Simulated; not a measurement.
# Ca3SnO (Pm-3m): heat capacity C_V against temperature, fitted and tested on a withheld row

System: Ca3SnO (Pm-3m), 3 Ca, 1 Sn and 1 O in the cell. Cell as run: a = 4.774, b = 4.774, c = 4.774 Å, angles 90.0, 90.0, 90.0°, 5 atoms. From the study “Ca3SnO (Pm-3m): phonons and vibrational spectra”.

Method: DFT PBEsol, scalar-relativistic, plane waves, PAW; PAW set soft_1. Settings shared by all rows: cutoff 420 eV, 8×8×8 k-mesh, 2×2×2 q-mesh, Methfessel-Paxton occupations, smearing width 0.2 eV, PAW set soft 1. Spin-orbit coupling is left out, which can matter for the heavy elements here. These are harmonic frequencies at zero temperature: anharmonic shifts, linewidths and thermal expansion are left out.

Harmonic thermodynamic functions per atom, from the density of states. Interpolated from a 2×2×2 q mesh.

The table, with one value held back:

```
temperature (K)  heat capacity C_V (J/mol-atom/K)
              0                              0.00
             50                              6.21
            100                             14.32
            200                             20.98
            300                             23.01
            400                             23.81
            500                             24.21
            600                                 ?
            700                             24.56
            800                             24.65
            900                             24.71
           1000                             24.75
```

What heat capacity C_V should the row at temperature = 600 K hold? Fit a suitable law to the other rows.

**Law.** At high temperature the harmonic heat capacity approaches 3R as C_V = 3R (1 − Θ²/20T² + b/T⁴), a parabola in 1/T², with Θ the second-moment Debye temperature. Only rows above 0.85 × 3R are used. In symbols, C_V = c0 + c1 w + c2 w², w = 10⁴/T², with heat capacity C_V in J/mol-atom/K.

**Fit.** Least squares on 7 rows gives c0 = 24.9402, c1 = -18.8804 and c2 = 13.5367.

```
temperature (K)         w  computed     fit  computed − fit
            300   0.11111     23.01  23.009           0.001
            400    0.0625     23.81  23.813          -0.003
            500      0.04     24.21  24.207           0.003
            700  0.020408     24.56  24.561          -0.001
            800  0.015625     24.65  24.648           0.002
            900  0.012346     24.71  24.709           0.001
           1000      0.01     24.75  24.753          -0.003
```

The intercept, 24.94, stands against 3R = 24.94 J/(mol K). From the linear term, Θ = √(−20 × 10⁴ c1 / c0) = 389 K.

**Prediction.** At temperature = 600 K, w = 0.027778, so the law predicts 24.426 J/mol-atom/K. The computed value is 24.43 J/mol-atom/K, within one unit of its last digit of the prediction. The row lies between fitted rows, so this is an interpolation. The miss is of the size of the rounding of the printed values.

Cost of the run (DFPT phonons, PBEsol, Ca3SnO, 5 atoms, k-mesh 8×8×8, cutoff 420 eV, q-mesh 2×2×2): 3.8 min of wall time on 4 threads of Arm Neoverse V1, shared host.

[Logs are printed without paths, hosts, clocks, repeated set-up lines and the standing remarks that a program may print on its own settings, such as how far it seeks lower states.]

[Hosts, paths, dates, database ids (printed as entryN), source tags and the programs' standing remarks are cut or masked in the printed files.]
